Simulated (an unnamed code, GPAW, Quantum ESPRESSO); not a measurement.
# Monolayer H-NiS2: surface electronic structure, part 7 of 7

Wanted: the bands by layer, the work function or ionisation potential, and valence spectra of monolayer H-NiS2.

unnamed code, Quantum ESPRESSO 7.5 and GPAW 26.7.0; DFT, PBEsol, plane-wave PAW, default files, scalar-relativistic (the session's first sound run).

So far, work function, upper face (eV): 3.96 in steps 3, 4 and 6.

## (9) GPAW, plane waves

This step: DFT, PBEsol, PAW datasets of GPAW, plane waves, scalar-relativistic (GPAW 26.7.0).

GPAW, with its own PAW datasets and plane waves, is a further check on the main run's cell.

The input, run.py:

```python
import json
import numpy as np
from ase import Atoms
from ase.parallel import paropen
from gpaw import GPAW, PW, FermiDirac, Mixer, MixerDif, setup_paths

setup_paths.insert(0, '.')
atoms = Atoms(['S', 'Ni', 'S'],
              cell=[[3.417459, -0.0, 0.0], [-1.708729, 2.959606, 0.0], [0.0, 0.0, 17.143441]],
              scaled_positions=[[0.666667, 0.333333, 0.562998], [0.333333, 0.666667, 0.5], [0.666667, 0.333333, 0.437002]],
              pbc=(True, True, True),
              magmoms=[0.0, 1.0, 0.0])
params = dict(mode=PW(420),
              xc='PBEsol',
              kpts={'size': (12, 12, 1), 'gamma': True},
              occupations=FermiDirac(0.05),
              nbands=-8,
              maxiter=200,
              txt='gs.txt',
              mixer=MixerDif(0.05, 8, 80))
atoms.calc = calc = GPAW(**params)
atoms.get_potential_energy()
ef = calc.get_fermi_level()
nk, ns = len(calc.get_ibz_k_points()), calc.get_number_of_spins()
out = dict(free=atoms.get_potential_energy(force_consistent=True), ef=ef, nel=calc.get_number_of_electrons(), cell=atoms.cell[:], frac=atoms.get_scaled_positions(wrap=False),
           eig=[[calc.get_eigenvalues(k, s) for k in range(nk)] for s in range(ns)], forces=atoms.get_forces(apply_constraint=False), moments=atoms.get_magnetic_moments())
out['v'] = calc.get_electrostatic_potential().mean(axis=(0, 1))
out['site_potential'] = calc.get_atomic_electrostatic_potentials()
dos = calc.dos(shift_fermi_level=False)
e = ef + np.arange(-30, 12, 0.05)
out['e'], out['dos'] = e - ef, dos.raw_dos(e, width=0.15)
kpts = [[0.333333, 0.333333, 0.0], [0.316667, 0.316667, 0.0], [0.3, 0.3, 0.0], [0.283333, 0.283333, 0.0], ..., [0.35, 0.3, 0.0]]  # list cut here
bands = calc.fixed_density(kpts=kpts, symmetry='off', txt='bands.txt', convergence={'bands': -2})
out['band_e'] = [[bands.get_eigenvalues(k, s) for k in range(len(kpts))] for s in range(ns)]
bands.write('bands.gpw', mode='all')
with paropen('out.json', 'w') as f:
    json.dump(out, f, default=lambda a: a.tolist())
```

Run with:

```console
$ gpaw-setup -f PBEsol S > setup.log
$ gpaw-setup -f PBEsol Ni > setup.log
$ OMP_NUM_THREADS=1 mpirun -n 8 gpaw python run.py > run.log
```

Numbers of over 12 decimals in the logs are rounded to 6 here.

Output:

```text
__  _  _
 | _ |_)|_||  |
 |__||  | ||/\| - 26.7.0

units:  Angstrom and eV
cores:  8
OpenMP: True

Versions:

Paths:

Git-hashes:

OMP_NUM_THREADS: 1

Environment variables:
  GPAW_CPUPY:          False
  GPAW_DEBUG:          False
  GPAW_MPI_BACKEND:    cgpaw
  GPAW_MPI_OPTIONS:    None
  GPAW_NO_C_EXTENSION: False
  GPAW_NO_GPU_MPI:     False
  GPAW_TRACE:          False
  GPAW_USE_GPUS:       False

Input parameters:
  mode=PW(ecut=420.0),
  kpts=MonkhorstPack(size=(12, 12, 1), gamma=True),
  maxiter=200,
  mixer=Pulay(name='pulay', nmaxold=8, beta=0.05, weight=80, sigma=0.015, g_ss=None),
  nbands=-8,
  occupations=Occupations(name='fermi-dirac', width=0.05, fixmagmom=False),
  xc=XC(name='PBEsol')

Diagonalizing LCAO Hamiltonian
Converting LCAO to pw mode

           S
        Ni

           S

Atoms  # Å, Bohr magnetons
|   | symbol |         x |        y |        z |    initial magnetic moments |
|---|--------|-----------|----------|----------|-----------------------------|
| 0 |      S |  1.708731 | 0.986534 | 9.651723 | ( 0.0000,  0.0000,  0.0000) |
| 1 |     Ni | -0.000001 | 1.973072 | 8.571720 | ( 0.0000,  0.0000,  1.0000) |
| 2 |      S |  1.708731 | 0.986534 | 7.491718 | ( 0.0000,  0.0000,  0.0000) |

Unit cell  # Å
| periodic |         x |         y |         z |   lengths |     angles |
|----------|-----------|-----------|-----------|-----------|------------|
|      yes |  3.417459 | -0.000000 |  0.000000 |  3.417459 |  90.000000 |
|      yes | -1.708729 |  2.959606 |  0.000000 |  3.417458 |  90.000000 |
|      yes |  0.000000 |  0.000000 | 17.143441 | 17.143441 | 119.999995 |

Number of symmetries: 2
Symmetry operations  # r_c * U_cc + t_c -> r_c
|   | kind |            matrix            |
|---|------|------------------------------|
| 0 |  E   |  1, 0, 0,  0, 1, 0,  0, 0, 1 |
| 1 |  σ   |  1, 0, 0,  0, 1, 0,  0, 0,-1 |

BZ-sampling:
  Number of BZ points: 144
  Number of IBZ points: 74

  Monkhorst-Pack size: [12, 12, 1]
  Monkhorst-Pack shift: [0.041667, 0.041667, 0.0]

K-points  # in reciprocal-cell coordinates
|     |                                coordinates |     weight |
|-----|--------------------------------------------|------------|
|   0 | ( -0.00000000,  -0.00000000,   0.00000000) | 0.00694444 |
|   1 | ( -0.00000000,   0.08333333,   0.00000000) | 0.01388889 |
|   2 | ( -0.00000000,   0.16666667,   0.00000000) | 0.01388889 |
|   3 | ( -0.00000000,   0.25000000,   0.00000000) | 0.01388889 |
|   4 | ( -0.00000000,   0.33333333,   0.00000000) | 0.01388889 |
|   5 | ( -0.00000000,   0.41666667,   0.00000000) | 0.01388889 |
|   6 | ( -0.00000000,   0.50000000,   0.00000000) | 0.00694444 |
|   7 | (  0.08333333,  -0.41666667,   0.00000000) | 0.01388889 |
|   8 | (  0.08333333,  -0.33333333,   0.00000000) | 0.01388889 |
|   9 | (  0.08333333,  -0.25000000,   0.00000000) | 0.01388889 |
| ... |                                            |            |
|  73 | (  0.50000000,   0.50000000,   0.00000000) | 0.00694444 |

Plane wave coefficients: 3408
Cutoff: 420.0 eV

Spin-components: 2 (collinear spins)
Bands:           22
Projectors:      16
Spin-degeneracy: 1
Datatype:        complex128

  Storage: CPU
  Wave functions: 176_136_576 bytes (22_017_072 per core)
  Projectors: 92_071_392 bytes (11_508_924 per core)

Parallelization:
  kpt:    8
  domain: 1
  band:   1

Density:
  Valence electrons: 28.0
  Components: 2
  Grid points: [18 18 84]
  Charge: 0.0  # |e|

Potential:
  Grid points: [18 18 84]

species:
  S:
    name:    Sulfur
    Z:       16.0
    valence: 6
    core:    10
    charge:  0.0  # [|e|]
    compensation charges:
      type: gauss
      rc: 0.24  # [Å]
      lmax: 2
    cutoffs:
      filter: 1.77  # [Å]
      core: 1.66  # [Å]
    projectors
    | kind |    occ | energy [eV] | rcut [Å] |
    |------|--------|-------------|----------|
    |   3s |  2.000 |     -17.192 |    0.974 |
    |   3p |  4.000 |      -6.978 |    0.979 |
    |    s |        |      10.020 |    0.974 |
    |    p |        |      20.234 |    0.979 |
    |    d |        |       0.000 |    0.900 |

    Using partial waves for S as LCAO basis

  Ni:
    name:    Nickel
    Z:       28.0
    valence: 16
    core:    12
    charge:  0.0  # [|e|]
    compensation charges:
      type: gauss
      rc: 0.36  # [Å]
      lmax: 2
    cutoffs:
      filter: 2.14  # [Å]
      core: 1.98  # [Å]
    projectors
    | kind |    occ | energy [eV] | rcut [Å] |
    |------|--------|-------------|----------|
    |   4s |  2.000 |      -5.661 |    1.164 |
    |   3p |  6.000 |     -71.261 |    1.207 |
    |   4p |  0.000 |      -1.193 |    1.207 |
    |   3d |  8.000 |      -8.901 |    1.138 |
    |    s |        |      21.550 |    1.164 |
    |    d |        |      18.310 |    1.138 |

    Using partial waves for Ni as LCAO basis

Reference energy: -63012.987490  # eV

eigensolver:
  PPCG
  Converge bands: occupied
  niter=2

density mixing:
  Pulay-Mixer
  Linear mixing parameters: 0.05
  Old densities: 8
  Fourier metric: weight=80, sigma=0.015

occupation numbers:
  Fermi-Dirac:
    width: 0.0500  # eV

poisson solver:
  ecut: 3360.0  # eV

xc functional:
  name: PBEsol with 2 nearest neighbor stencil

convergence criteria:
- Maximum [total energy] change in last 3 cyles: 0.0005 eV / valence electron
- Maximum integral of absolute [dens]ity change: 0.0001 electrons / valence electron
- Maximum integral of absolute [eigenst]ate change: 4e-08 eV^2 / valence electron
maximum number of iterations: 200

SCF iterations
|iter     |      energy | eigst |  dens |  magmom |
|---------|-------------|-------|-------|---------|
|iter:   1|  -17.931681 | +0.44 |       |  +1.0004|
|iter:   2|  -17.236329 | -0.78 | -0.96 |  +0.9575|
|iter:   3|  -16.841810 | -1.17 | -1.05 |  +0.8402|
|iter:   4|  -16.913200 | -1.60 | -1.22 |  +0.8068|
|iter:   5|  -16.889367 | -1.35 | -1.19 |  +0.3581|
|iter:   6|  -16.836791 | -2.66 | -1.50 |  +0.3620|
|iter:   7|  -16.823837 | -2.51 | -1.59 |  +0.1419|
|iter:   8|  -16.821329 | -3.74 | -1.97 |  +0.1451|
|iter:   9|  -16.822244c| -3.02 | -2.01 |  +0.0685|
|iter:  10|  -16.822572c| -4.17 | -2.44 |  +0.0479|
|iter:  11|  -16.822751c| -4.82 | -2.56 |  +0.0376|
|iter:  12|  -16.823415c| -4.32 | -2.66 |  +0.0042|
|iter:  13|  -16.823462c| -5.37 | -3.00 |  +0.0080|
|iter:  14|  -16.823492c| -5.54 | -3.14 |  +0.0064|
|iter:  15|  -16.823500c| -6.39 | -3.45 |  +0.0038|
|iter:  16|  -16.823507c| -6.40 | -3.57 |  +0.0014|
|iter:  17|  -16.823508c| -7.29 | -3.93 |  +0.0015|
|iter:  18|  -16.823509c| -7.78c| -4.00c|  +0.0014|

Converged in 18 steps
Energy contributions relative to reference atoms: (reference = -63012.987490)

Energy contributions:
  Kinetic:          18.161403
  Coulomb:         -14.495398
  Zero:              0.144704
  External:          0.000000
  Xc:              -20.628488
  Entropy:          -0.011462
  Spinorbit:         0.000000
  ----------------------------
  Free energy:     -16.829239
  Extrapolated:    -16.823509

dipole moment: (2.073415, -1.197088, 0.000007)  # |e|*Ang

Total magnetic moment: (0.000000, 0.000000, 0.001423)

Local magnetic moments
|        x |        y |        z |
|----------|----------|----------|
| 0.000000 | 0.000000 | 0.000315 |  # S    0
| 0.000000 | 0.000000 | 0.000443 |  # Ni   1
| 0.000000 | 0.000000 | 0.000315 |  # S    2

Fermi level: -0.748
Eigenvalues  # (at kpt = [-0.000, -0.000, 0.000])
| band index |      eig [eV] | occ [0-1] |      eig [eV] | occ [0-1] |
|------------|---------------|-----------|---------------|-----------|
|          0 |       -65.399 |     1.000 |       -65.398 |     1.000 |
|        ... |               |           |               |           |
|          4 |       -13.867 |     1.000 |       -13.866 |     1.000 |
|          5 |        -7.675 |     1.000 |        -7.675 |     1.000 |
|          6 |        -6.238 |     1.000 |        -6.237 |     1.000 |
|          7 |        -6.238 |     1.000 |        -6.237 |     1.000 |
|          8 |        -4.472 |     1.000 |        -4.471 |     1.000 |
|          9 |        -4.472 |     1.000 |        -4.471 |     1.000 |
|         10 |        -2.665 |     1.000 |        -2.665 |     1.000 |
|         11 |        -0.893 |     0.948 |        -0.894 |     0.949 |
|         12 |        -0.606 |     0.055 |        -0.605 |     0.054 |
|         13 |        -0.606 |     0.055 |        -0.605 |     0.054 |
|         14 |        -0.453 |     0.003 |        -0.451 |     0.003 |
|         15 |        -0.453 |     0.003 |        -0.451 |     0.003 |
|         16 |         1.746 |     0.000 |         1.746 |     0.000 |
|         17 |         2.732 |     0.000 |         2.731 |     0.000 |
|         18 |         3.302 |     0.000 |         3.301 |     0.000 |
|         19 |         3.878 |     0.000 |         3.878 |     0.000 |
|        ... |               |           |               |           |
|         21 |         5.647 |     0.000 |         5.647 |     0.000 |

No gap
No difference between direct/indirect transitions

Forces  # eV/Ang
|       x |        y |        z |
|---------|----------|----------|
| 0.00002 | -0.00001 |  0.21176 |  # S    0
| 0.00002 |  0.00003 |  0.00000 |  # Ni   1
| 0.00002 | -0.00001 | -0.21176 |  # S    2

```

Numbers from this step:

* free energy: -16.83 eV
* Fermi energy: -0.7481 eV
* absolute magnetization: 0 μB
* work function, upper face: 3.945 eV
* work function, lower face: 3.945 eV
* DOS at the Fermi level: 1.365 states/eV/cell

A(k,E), total, spin up over k along the path and E. Zero: Fermi level.

Ten even steps from '0' (0.02 eV⁻¹) to '9' (5.20 eV⁻¹), each cell a mean:
```
000000000332223310000011000000
000000000021012000000000000000
000000000001220000000000000000
222200000000000000000122222222
000022100000000000012200000000
000000232000000012432222200000
001222234568986553210000022210
221100001487678510000000000122
000000026610001563100000000000
222223463000000025531000001112
111124410112222100366544332211
123542222211011222211355554321
765332100000000000122333345677
000000000000100000000000000000
222211224555555552100000000222
001112332000000013543333332100
000123100000000000135555420000
444333333345554332221112255444
223543222321012322122322233322
221000111000000011100000000122
310001222222222222200000000013
122222000000000000022000001221
```
Columns: k along the path (Å⁻¹) from 0 to 2.9; rows upwards: E (eV) from -7.7 to 3.7.

Peaks of A(k,E) at the labelled points: for each region the eleven nearest the zero at most, each over 6 % of that point's highest, and the highest may be left out; weight and spread sum the levels within three half widths or 0.3 eV, so near peaks share levels. Peaks of the spectral function, the first 40 of 79 rows:

```csv
point,weight on,E (eV),A (1/eV),weight near the peak,rms spread of levels (eV)
K,total,-7.18,6.707,2,0
K,total,-6.72,6.703,2,0
K,total,-5.64,8.262,4,0.083
K,total,-5.5,8.28,4,0.083
K,total,-3.92,6.563,2,0
K,total,-2.8,13.75,6,0.109
K,total,-2.58,8.573,6,0.109
K,total,-1.46,6.489,2,0
K,total,-0.02,6.395,2,0.001
K,total,1.98,6.351,2,0
K,top,-7.18,0.268,0.078,0
K,top,-6.7,0.277,0.079,0
K,top,-5.64,1.503,0.556,0.068
K,top,-3.92,0.608,0.187,0
K,top,-2.56,1.102,0.402,0.086
K,top,-1.46,0.245,0.072,0
K,top,-0.02,0.946,0.298,0.001
K,top,1.98,1.342,0.424,0
K,middle,-7.18,5.731,1.714,0
K,middle,-6.72,5.704,1.711,0
K,middle,-5.48,5.829,2.386,0.078
K,middle,-3.92,4.542,1.377,0
K,middle,-2.8,12.57,4.926,0.099
K,middle,-1.46,5.889,1.825,0
K,middle,-0.02,3.6,1.12,0.001
K,middle,1.98,3.454,1.086,0
Γ,total,-6.92,6.421,2,0
Γ,total,-5.48,12.71,4,0
Γ,total,-3.72,12.81,4,0
Γ,total,-1.92,6.492,2,0
Γ,total,-0.14,8.449,6,0.136
Γ,total,0.16,17.48,8,0.077
Γ,total,0.28,17.2,8,0.077
Γ,total,2.5,6.476,2,0
Γ,total,3.48,6.466,2,0
Γ,top,-6.92,1.345,0.424,0
Γ,top,-5.48,0.27,0.082,0
Γ,top,-3.72,0.389,0.12,0
Γ,top,-1.92,0.904,0.28,0
Γ,top,-0.14,1.92,0.821,0.135
```

From the Fermi level. Table of planar mean, electrostatic potential by z:

| z (Å) | planar mean, electrostatic potential (eV) |
| --- | --- |
| 0.0 | 3.94 |
| 0.5 | 3.94 |
| 1.0 | 3.94 |
| 1.5 | 3.94 |
| 2.0 | 3.94 |
| 2.5 | 3.94 |
| 3.0 | 3.94 |
| 3.5 | 3.94 |
| 4.0 | 3.94 |
| 4.5 | 3.94 |
| 5.0 | 3.92 |
| 5.5 | 3.86 |
| 6.0 | 3.57 |
| 6.5 | 2.10 |
| 7.0 | -4.61 |
| 7.5 | -17.1 |
| 8.0 | -9.71 |
| 8.5 | -10.9 |
| 9.0 | -9.23 |
| 9.5 | -16.0 |
| 10.0 | -8.55 |
| 10.5 | 1.06 |
| 11.0 | 3.35 |
| 11.5 | 3.82 |
| 12.0 | 3.91 |
| 12.5 | 3.94 |
| 13.0 | 3.94 |
| 13.5 | 3.94 |
| 14.0 | 3.94 |
| 14.5 | 3.94 |
| 15.0 | 3.94 |
| 15.5 | 3.94 |
| 16.0 | 3.94 |
| 16.5 | 3.94 |
| 17.0 | 3.94 |

The DOS has structure finer than the step of the table below, so its rows give means over 1 eV, whole bins alone (the curve runs from -18.6 to 5.65 eV). Peaks (eV: height): -6.0: 4.39, -5.2: 4.85, -4.2: 4.80, -2.8: 4.68, -2.1: 4.52, -1.4: 4.15, 4.8: 4.65.

Table of DOS by E, zero at the Fermi level; means over each step:

```csv
E (eV),DOS (states/eV/cell)
-18,0.00768
-17,1.08
-16,0.916
-15,0
-14,2.5e-5
-13,0.820
-12,1.18
-11,0
-10,0
-9,0
-8,0.860
-7,1.17
-6,2.61
-5,2.83
-4,2.53
-3,1.81
-2,3.68
-1,2.05
0,2.03
1,1.43
2,1.00
3,0.151
4,1.76
5,2.74
```

Levels are drawn here with a half width of 0.1 eV, so heights of A(k,E) don't compare between steps with other widths.

## (10) One cell, several programs

Same cell, functional and SCF mesh; potentials, basis and cutoffs are each program's own. Levels count from each run's own zero.

```csv
quantity,unnamed code,QE,GPAW
"work function, upper face (eV)",3.96,3.96,3.94
level at K (eV),-1.44,-1.46,-1.45
level at K (eV),-1.44,-1.46,-1.45
level at K (eV),-0.02,-0.01,-0.01
level at K (eV),-0.02,-0.01,-0.01
level at Γ (eV),-0.11,-0.10,-0.14
level at Γ (eV),-0.11,-0.10,-0.14
level at Γ (eV),0.14,0.13,0.14
level at Γ (eV),0.14,0.13,0.14
level at M (eV),-1.76,-1.78,-1.78
level at M (eV),-1.76,-1.78,-1.78
level at M (eV),0.77,0.77,0.77
level at M (eV),0.77,0.77,0.77
```

## (11) What came out

| Property | Result |
| --- | --- |
| work function | 3.96 eV |

The Fermi level of monolayer H-NiS2 lies 3.96 eV below the vacuum. At 21.2 eV the valence spectrum has its highest listed peaks within 10.8 eV at 1.6 eV (S 3p), 2.0 eV (S 3p), 4.1 eV (S 3p), 5.3 eV (S 3p) and 7.3 eV (S 3p). At 1486.7 eV the valence spectrum has its highest listed peaks within 13 eV at 1.5 eV (Ni 3d), 2.1 eV (Ni 3d), 4.1 eV (Ni 3d), 5.3 eV (mixed, Ni 3d leading) and 12.4 eV (S 3s). The shell named is the one with most of the intensity, cross sections included, not always the one with most states there. In the main run, from 1486.7 eV towards hard X-rays the S 3s share grows by 43 points, as its cross section falls more slowly with photon energy than those of the shells it gains on. The plane-wave programs agree on the work function, upper face to 0.02 eV. Over the 12 levels in this table, those of QE differ from the unnamed code's by 0.014 eV on average and 0.026 eV at most, matching each to the nearest level within 0.3 eV. Over the 12 levels in this table, those of GPAW differ from the unnamed code's by 0.015 eV on average and 0.039 eV at most, matching each to the nearest level within 0.3 eV. The structure comes from a computed Materials Project entry, not from a measurement. Small or evenly spaced maxima in the DOS and spectra can be ripples of the k-mesh.

[Logs are printed without paths, hosts, clocks, repeated set-up lines and the standing remarks that a program may print on its own settings, such as how far it seeks lower states.]

[Hosts, paths, dates, database ids (printed as entryN), source tags and the programs' standing remarks are cut or masked in the printed files.]

[Maps of the electrostatic potential energy from the unnamed code leave out the sawtooth potential of an applied field or a dipole correction, so their vacuum need not be flat; work functions include it.]
